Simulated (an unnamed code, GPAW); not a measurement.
# Nb2SiO2 (model structure): convergence and level of theory in optics

Settings are changed, step by step, from a base run on Nb2SiO2 (model structure). The cell was made here by substitution or stacking, whether or not such a phase is known. It was built so: All C replaced by Si and S replaced by O in the P-3m1 structure of Nb2CS2. The cell is first relaxed with the unnamed code.

Main program and level: GPAW 26.7.0; DFT, LDA, plane-wave PAW (GPAW data sets), scalar-relativistic, RPA, optical limit.

Most raw output is cut from this account.

## 1. Starting point

Symmetry: P-3m1, No. 164, trigonal system. Conventional cell: a = 3.063 Å, b = 3.063 Å, c = 8.008 Å, α = 90.00°, β = 90.00°, γ = 120.00°. Nb has 3 Si at 2.10 Å and 3 O at 2.34 Å nearest. Nearest to Si lie 6 Nb at 2.10 Å. Nearest to O lie 3 Nb at 2.34 Å. All C replaced by Si and S replaced by O in the P-3m1 structure of Nb2CS2. Farther neighbours and most contacts between anions are not listed.

Coordinates:

```cif
data_structure
_symmetry_space_group_name_H-M 'P 1'
_symmetry_Int_Tables_number 1
_cell_length_a 3.0630
_cell_length_b 3.0630
_cell_length_c 8.0083
_cell_angle_alpha 90.000
_cell_angle_beta 90.000
_cell_angle_gamma 120.000
_cell_volume 65.07
loop_
_atom_site_label
_atom_site_type_symbol
_atom_site_fract_x
_atom_site_fract_y
_atom_site_fract_z
_atom_site_occupancy
Nb1 Nb 0.66667 0.33333 0.85900 1
Nb2 Nb 0.33333 0.66667 0.14100 1
Si3 Si 0.00000 0.00000 0.00000 1
O4 O 0.66667 0.33333 0.33300 1
O5 O 0.33333 0.66667 0.66700 1
```

## 2. Relaxation

Spectra hang on bond lengths, so the cell is first brought to its minimum.

This step: DFT, LDA, plane-wave PAW, default files, scalar-relativistic, relaxation (unnamed code).

input.yaml reads:

```yaml
crystal:
  lattice:
    - [3.06295717, 0.0, 0.0]
    - [-1.53147858, 2.65259872, 0.0]
    - [0.0, 0.0, 8.00828844]
  atoms:
    - { symbol: Nb, position: [0.66666667, 0.33333333, 0.859] }
    - { symbol: Nb, position: [0.33333333, 0.66666667, 0.141] }
    - { symbol: Si, position: [0.0, 0.0, 0.0] }
    - { symbol: O, position: [0.66666667, 0.33333333, 0.333] }
    - { symbol: O, position: [0.33333333, 0.66666667, 0.667] }
kpoints:
  mp_grid: { grid: [8, 8, 3] }
scf:
  occupations: { method: fermi_dirac, width: 0.05 }
hamiltonian:
  xc: lda
output:
  forces: true
  stress: true
relax:
  f_tol: 0.02
  max_steps: 50
  cell: {}
```

On the command line:

```sh
$ dft run input.yaml --threads 1 --pin off --max-ram 4096MiB --backend cpu --events-out ev --progress --plain --runs-dir out
```

It took 40 s on 1 thread of Arm Neoverse V2, shared host; peak memory 0.34 GiB.

Step by step:

```tsv
step	energy less that of the first step (eV)	largest force component (eV/Å)	pressure (GPa)	volume (Å³)
1	0.0000	18.6847	60.32	65.07
2	-6.5448	8.8241	23.81	68.14
3	-9.1430	2.7527	13.81	72.44
4	-9.5734	0.8681	4.78	78.22
5	-9.7340	0.5051	2.31	76.69
6	-9.9756	0.5000	2.22	72.56
7	-10.2562	0.9789	4.58	68.44
8	-10.4822	0.6209	-1.00	67.00
9	-10.5553	0.4452	-3.88	66.84
10	-10.6440	0.2641	-3.46	67.24
11	-10.6705	0.0522	0.88	66.23
12	-10.6658	0.2428	-1.35	67.07
13	-10.6722	0.0088	0.21	66.49
14	-10.6722	0.0025	0.00	66.52
15*	-10.6915	0.0025	0.33	66.52
16	-10.6926	0.0128	-0.04	67.02
17	-10.6925	0.0021	-0.01	67.08
18*	-10.6945	0.0024	0.00	67.08
19	-10.6944	0.0006	0.01	67.12
20*	-10.6946	0.0006	0.01	67.12
```

Relaxation steps marked * repeat the geometry before them on a plane-wave basis chosen anew for their cell, so energy and pressure can jump there. Relaxation step 12 was tried and not accepted.

Forces are held to the 12 operations that the run works with; a distortion that breaks them can't arise in this run.

```tsv
conventional cell, symmetrised	before	after	change
a (Å)	3.063	2.974	-2.9 %
b (Å)	3.063	2.974	-2.9 %
c (Å)	8.008	8.764	+9.4 %
volume (Å³/atom)	13.01	13.42	+3.2 %
```

The atoms that moved most (Å, as changes of fractional coordinates times the final cell):

```tsv
atom	dx	dy	dz	length
Nb2	0.000	0.000	0.892	0.892
Nb1	0.000	0.000	-0.892	0.892
O4	0.000	0.000	0.287	0.287
O5	0.000	0.000	-0.287	0.287
```

The relaxed structure:

```xyz
5
Lattice="2.9739 0.0000 0.0000 -1.4870 2.5755 0.0000 0.0000 0.0000 8.7637" Properties=species:S:1:pos:R:3 pbc="T T T"
Nb    1.4870    0.8585    6.6357
Nb    0.0000    1.7170    2.1280
Si    0.0000    0.0000    0.0000
O     1.4870    0.8585    3.2051
O     0.0000    1.7170    5.5586
```

The relaxation ends with a largest force component of 6.1e-4 eV/Å and a pressure of 0.01 GPa.

## 3. Ground state

The self-consistent density comes first; it also tells whether there is a gap, which decides the occupations and the need for a Drude term.

This step: DFT, LDA, plane-wave PAW (GPAW data sets), scalar-relativistic, ground state (GPAW 26.7.0).

gs.py reads:

```python
from ase import Atoms
from ase.dft.bandgap import bandgap
from gpaw import GPAW, PW, FermiDirac

atoms = Atoms(['Nb', 'Nb', 'Si', 'O', 'O'],
              cell=[[2.97391627, 0.00000000, 0.00000000],
                    [-1.48695813, 2.57548704, 0.00000000],
                    [0.00000000, 0.00000000, 8.76369906]],
              scaled_positions=[[0.66666667, 0.33333333, 0.75717817],
                                [0.33333333, 0.66666667, 0.24282183],
                                [0.00000000, 0.00000000, 0.00000000],
                                [0.66666667, 0.33333333, 0.36572486],
                                [0.33333333, 0.66666667, 0.63427514]],
              pbc=[True, True, True])
atoms.calc = GPAW(mode=PW(400), xc='LDA', kpts={'size': (9, 9, 3), 'gamma': True},
                  occupations=FermiDirac(0.05), maxiter=150, txt='gs.txt')
print('energy (eV)', atoms.get_potential_energy())
print('Fermi level (eV)', atoms.calc.get_fermi_level())
print('valence electrons', atoms.calc.get_number_of_electrons())
print('gap (eV)', bandgap(atoms.calc, output=None)[0])
print('direct gap (eV)', bandgap(atoms.calc, direct=True, output=None)[0])
atoms.calc.write('gs.gpw')
```

On the command line:

```sh
$ OMP_NUM_THREADS=1 python gs.py
```

This step gave:

```
energy       : -44.31 eV
Fermi energy : 9.388 eV
electrons    : 42
```

There are states at the Fermi level within the smearing, so the occupations stay smeared and the carriers get a Drude term.

## 4. Bands for the response

The response needs many more empty bands than the density does.

This step: DFT, LDA, plane-wave PAW (GPAW data sets), scalar-relativistic, bands at fixed density (GPAW 26.7.0).

nscf.py reads:

```python
from ase.dft.bandgap import bandgap
from gpaw import GPAW, FermiDirac

calc = GPAW('gs.gpw').fixed_density(kpts={'size': (12, 12, 6), 'gamma': True}, nbands=56, convergence={'bands': 50},
                                    occupations=FermiDirac(0.05), txt='nscf.txt')
print('gap (eV)', bandgap(calc, output=None)[0])
print('direct gap (eV)', bandgap(calc, direct=True, output=None)[0])
calc.write('full.gpw', mode='all')
```

On the command line:

```sh
$ OMP_NUM_THREADS=1 python nscf.py
```

## 5. Dielectric function, RPA

Local fields let the induced charge screen the field inside the cell, which as a rule lowers ε, most along directions where the density is uneven.

This step: DFT, LDA, plane-wave PAW (GPAW data sets), scalar-relativistic, RPA, optical limit (GPAW 26.7.0).

df.py reads:

```python
from gpaw.response.df import DielectricFunction

df = DielectricFunction('full.gpw', frequencies={'type': 'nonlinear', 'domega0': 0.03, 'omega2': 8},
                        ecut=30,
                        eta=0.1,
                        nbands=50,
                        rate=0.2,
                        txt='df.txt')
for direction in ['x', 'z']:
    df.get_dielectric_function(xc='RPA', direction=direction, filename=f'df_{direction}.csv')
```

On the command line:

```sh
$ OMP_NUM_THREADS=1 python df.py
```

The Im ε has structure finer than the step of the table below, so its rows give means over 0.5 eV, whole bins alone (the curve runs from 0.619 to 19.9 eV). Peaks (eV: height): E ∥ x 1.91: 26.7; E ∥ z 9.68: 9.41, 11.33: 6.97.

Sum at mesh points, not converged in k. Table of Im ε by photon energy; means over each step:

```tsv
photon energy (eV)	E ∥ x	E ∥ z
1.0	38.8	8.19
1.5	23.4	3.63
2.0	23.9	1.54
2.5	16.2	0.878
3.0	9.66	1.09
3.5	10.2	1.69
4.0	9.46	2.09
4.5	8.74	2.15
5.0	8.71	2.18
5.5	6.70	2.23
6.0	6.38	3.33
6.5	6.66	3.42
7.0	7.16	3.12
7.5	6.17	3.30
8.0	4.73	4.05
8.5	4.75	5.36
9.0	4.90	7.04
9.5	3.79	8.92
10.0	2.75	8.50
10.5	2.73	6.58
11.0	2.41	6.15
11.5	1.61	6.00
12.0	1.48	4.25
12.5	1.28	3.93
13.0	1.28	3.22
13.5	1.18	2.89
14.0	1.08	2.04
14.5	0.809	1.46
15.0	0.713	1.20
15.5	0.698	1.08
16.0	0.733	1.02
16.5	0.726	0.832
17.0	0.870	0.689
17.5	0.808	0.475
18.0	0.723	0.391
18.5	0.679	0.339
19.0	0.780	0.300
19.5	0.927	0.274
```

## 6. Fewer bands

Transitions reach only as high as the empty bands summed, and the bands left out also lower the static response.

df.py: that of step 5 with these lines changed.

```diff
@@ -5,6 +5,6 @@
                         eta=0.1,
-                        nbands=50,
+                        nbands=30,
                         rate=0.2,
                         txt='df.txt')
-for direction in ['x', 'z']:
+for direction in ['x']:
     df.get_dielectric_function(xc='RPA', direction=direction, filename=f'df_{direction}.csv')
```

On the command line:

```sh
$ OMP_NUM_THREADS=1 python df.py
```

The runs together. Table of Im ε by photon energy; read off at these points:

```tsv
photon energy (eV)	base run	fewer bands
1.00	39.6	39.6
1.50	22.8	22.8
1.91	26.6	26.7
2.00	24.9	25.0
2.50	16.1	16.1
3.00	9.48	9.48
3.30	11.6	11.6
3.50	9.85	9.85
4.00	9.77	9.77
4.50	9.12	9.12
5.00	8.93	8.94
5.50	6.59	6.62
6.00	6.38	6.37
6.50	6.98	6.97
7.00	7.35	7.17
7.50	6.59	6.26
8.00	4.72	3.96
8.50	4.92	4.41
9.00	5.20	4.89
9.50	3.68	-
10.00	2.53	-
10.50	2.68	-
11.00	2.53	-
11.50	1.61	-
12.00	1.48	-
12.50	1.24	-
13.00	1.27	-
13.50	1.16	-
14.00	1.08	-
14.50	0.818	-
15.00	0.702	-
15.50	0.701	-
16.00	0.744	-
16.50	0.719	-
17.00	0.898	-
17.50	0.808	-
18.00	0.725	-
18.50	0.667	-
19.00	0.754	-
19.50	0.923	-
```

The Im ε (base run) has a distinct peak at 1.91 eV. 

## 7. Carrier damping, 0.01 eV

The carriers' scattering rate is a typed number in the Drude term.

df.py: that of step 6 with these lines changed.

```diff
@@ -5,4 +5,4 @@
                         eta=0.1,
-                        nbands=30,
-                        rate=0.2,
+                        nbands=50,
+                        rate=0.01,
                         txt='df.txt')
```

On the command line:

```sh
$ OMP_NUM_THREADS=1 python df.py
```

The Im ε has structure finer than the step of the table below, so its rows give means over 0.5 eV, whole bins alone (the curve runs from 0.619 to 19.9 eV). Peaks (eV: height): base run 1.91: 26.7; carrier damping, 0.01 eV 0.72: 41.8, 1.91: 25.9.

The runs together. Im ε against photon energy; means over each step:

```tsv
photon energy (eV)	base run	carrier damping, 0.01 eV
1.0	38.8	33.0
1.5	23.4	21.7
2.0	23.9	23.2
2.5	16.2	15.8
3.0	9.66	9.45
3.5	10.2	10.1
4.0	9.46	9.37
4.5	8.74	8.67
5.0	8.71	8.66
5.5	6.70	6.67
6.0	6.38	6.35
6.5	6.66	6.64
7.0	7.16	7.14
7.5	6.17	6.15
8.0	4.73	4.72
8.5	4.75	4.74
9.0	4.90	4.89
9.5	3.79	3.78
10.0	2.75	2.74
10.5	2.73	2.73
11.0	2.41	2.41
11.5	1.61	1.61
12.0	1.48	1.47
12.5	1.28	1.28
13.0	1.28	1.27
13.5	1.18	1.18
14.0	1.08	1.08
14.5	0.809	0.807
15.0	0.713	0.712
15.5	0.698	0.697
16.0	0.733	0.731
16.5	0.726	0.725
17.0	0.870	0.869
17.5	0.808	0.807
18.0	0.723	0.722
18.5	0.679	0.678
19.0	0.780	0.779
19.5	0.927	0.926
```

## 8. ALDA kernel

The adiabatic LDA kernel adds short-range exchange and correlation to the response; in crystals it binds no excitons.

This step: DFT, LDA, plane-wave PAW (GPAW data sets), scalar-relativistic, linear-response TDDFT with the ALDA kernel, optical limit (GPAW 26.7.0).

df.py reads:

```python
from gpaw.response.df import DielectricFunction

df = DielectricFunction('full.gpw', frequencies={'type': 'nonlinear', 'domega0': 0.03, 'omega2': 8},
                        ecut=30,
                        eta=0.1,
                        nbands=50,
                        rate=0.2,
                        txt='df.txt')
for direction in ['x']:
    df.get_dielectric_function(xc='ALDA', direction=direction, filename=f'df_{direction}.csv')
```

On the command line:

```sh
$ OMP_NUM_THREADS=1 python df.py
```

The Im ε has structure finer than the step of the table below, so its rows give means over 0.5 eV, whole bins alone (the curve runs from 0.619 to 19.9 eV). Peaks (eV: height): base run 1.91: 26.7; ALDA kernel 1.91: 26.8.

The runs together. Im ε against photon energy; means over each step:

```tsv
photon energy (eV)	base run	ALDA kernel
1.0	38.8	38.8
1.5	23.4	23.5
2.0	23.9	24.0
2.5	16.2	16.2
3.0	9.66	9.69
3.5	10.2	10.2
4.0	9.46	9.47
4.5	8.74	8.75
5.0	8.71	8.76
5.5	6.70	6.73
6.0	6.38	6.41
6.5	6.66	6.69
7.0	7.16	7.28
7.5	6.17	6.18
8.0	4.73	4.76
8.5	4.75	4.82
9.0	4.90	4.96
9.5	3.79	3.81
10.0	2.75	2.78
10.5	2.73	2.76
11.0	2.41	2.44
11.5	1.61	1.63
12.0	1.48	1.51
12.5	1.28	1.31
13.0	1.28	1.31
13.5	1.18	1.21
14.0	1.08	1.10
14.5	0.809	0.819
15.0	0.713	0.731
15.5	0.698	0.717
16.0	0.733	0.764
16.5	0.726	0.753
17.0	0.870	0.904
17.5	0.808	0.822
18.0	0.723	0.736
18.5	0.679	0.694
19.0	0.780	0.804
19.5	0.927	0.942
```

## 9. Outcome

What this shows: The carriers' damping of 0.2 eV is typed, not computed; it shapes the response at the lowest energies. The run has no spin polarisation; magnetic order or correlation, untested here, could change the spectrum. In this version of GPAW the matrix elements of the optical limit are incomplete, which can lower ε − 1 by up to a tenth where first-row anions or d states rule, and shift it by more in d metals. GPAW's carrier term has the form −ωp²/(ω + i·rate)², which damps like twice the rate and fails at low energy, so the curves leave the lowest energies out. In the base run the sum runs over mesh points 0.20 Å⁻¹ apart with no interpolation, so peaks are partly noise of the mesh, and the Drude plasma energy, a sum over the Fermi surface, isn't converged.

[Machine, clock and banner lines and Python warnings are left out of the logs.]

[Logs are printed without paths, hosts, clocks, repeated set-up lines and the standing remarks that a program may print on its own settings, such as how far it seeks lower states.]

[Hosts, paths, dates, database ids (printed as entryN), source tags and the programs' standing remarks are cut or masked in the printed files.]
